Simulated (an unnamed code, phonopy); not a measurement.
# TaC: B_T against temperature, fitted and tested on a withheld row

The database entry behind the starting cell differs from later determinations by our own check (0.1 to 0.3 % short, probably kX units), so it need not match the best structure at ambient conditions.

System: TaC, 1 Ta and 1 C in the cell, space group Fm-3m. Cell as run: a = 3.139, b = 3.139, c = 3.139 Å, angles 60.0, 60.0, 60.0°, 2 atoms. From the study “Grüneisen parameters and expansion of TaC (Fm-3m)”.

Method: DFT PBEsol, scalar-relativistic, plane waves, PAW (unnamed code). Settings shared by all rows: cutoff 420 eV.

Phonopy-qha, vinet fit of F(V) at each temperature; no electronic free energy.

Computed values, one withheld:

```tsv
temperature (K)	B_T (GPa)
100	337.89
150	336.65
200	335.21
250	333.60
300	331.88
350	330.07
400	328.21
450	326.30
500	324.35
550	322.37
600	320.36
650	318.33
700	316.27
750	314.18
800	312.08
850	309.95
900	307.80
950	305.63
1000	303.44
1050	301.22
1100	298.99
1150	296.73
1200	294.45
1250	?
```

Choose a law, fit it, and give the withheld B_T (temperature = 1250 K).

**Law.** Once most modes are excited, both the growth of the volume and the vibrations' own part of the curvature go almost in proportion to T, so B_T is close to a straight line. Only rows from 300 K up are used. In symbols, B_T = c0 + c1 τ, τ = T/100 K, with B_T in GPa.

**Fit.** Least squares on 19 rows: the means are 7.5 for τ and 313.822 for the value; the sums about the means are Sxx = 142.5 and Sxy = -594.375. So c1 = Sxy/Sxx = -4.1711 and c0 = 313.822 − c1 × 7.5 = 345.104.

```tsv
temperature (K)	τ	computed	fit	computed − fit
300	3	331.88	332.591	-0.711
350	3.5	330.07	330.505	-0.435
400	4	328.21	328.420	-0.210
450	4.5	326.30	326.334	-0.034
500	5	324.35	324.248	0.102
550	5.5	322.37	322.163	0.207
600	6	320.36	320.077	0.283
650	6.5	318.33	317.992	0.338
700	7	316.27	315.906	0.364
750	7.5	314.18	313.821	0.359
800	8	312.08	311.735	0.345
850	8.5	309.95	309.650	0.300
900	9	307.80	307.564	0.236
950	9.5	305.63	305.479	0.151
1000	10	303.44	303.393	0.047
1050	10.5	301.22	301.307	-0.087
1100	11	298.99	299.222	-0.232
1150	11.5	296.73	297.136	-0.406
1200	12	294.45	295.051	-0.601
```

The modulus falls by 4.17 GPa for each 100 K, 1.3 % of its value at 300 K.

**Prediction.** At temperature = 1250 K, τ = 12.5, so the law predicts 292.965 GPa. The computed value is 292.15 GPa, 0.815 below the prediction (0.3 % of it). The row lies beyond the fitted rows, so this is an extrapolation. The miss is 2.4 times the rms residual of the fit, 0.334.

Measured cost of this study's runs, whether or not they are used above (unnamed code, PBEsol, TaC, 2 atoms, cutoff 420 eV), all on 4 threads of Arm Neoverse V1, shared host:

| run | k-mesh | q-mesh | runs | wall time |
| --- | --- | --- | --- | --- |
| SCF | 8×8×8 | – | 1 | 0.96 s |
| cell relaxation | 16×16×16 | – | 2 | 3.1 to 3.7 s each |
| DFPT phonons | 16×16×16 | 4×4×4 | 6 | 3.9 to 4.1 min each |
| SCF | 16×16×16 | – | 5 | 0.85 to 1.1 s each |

[Logs are printed without paths, hosts, clocks, repeated set-up lines and the standing remarks that a program may print on its own settings, such as how far it seeks lower states.]

[Hosts, paths, dates, database ids (printed as entryN), source tags and the programs' standing remarks are cut or masked in the printed files.]

[A step with changed settings may run another functional than the one named; its input shows which.]

[Pressures of single members of a volume series are the stress at the run's cutoff; with an incomplete basis they can lie off −dE/dV of the same runs, and they are not shown converged.]
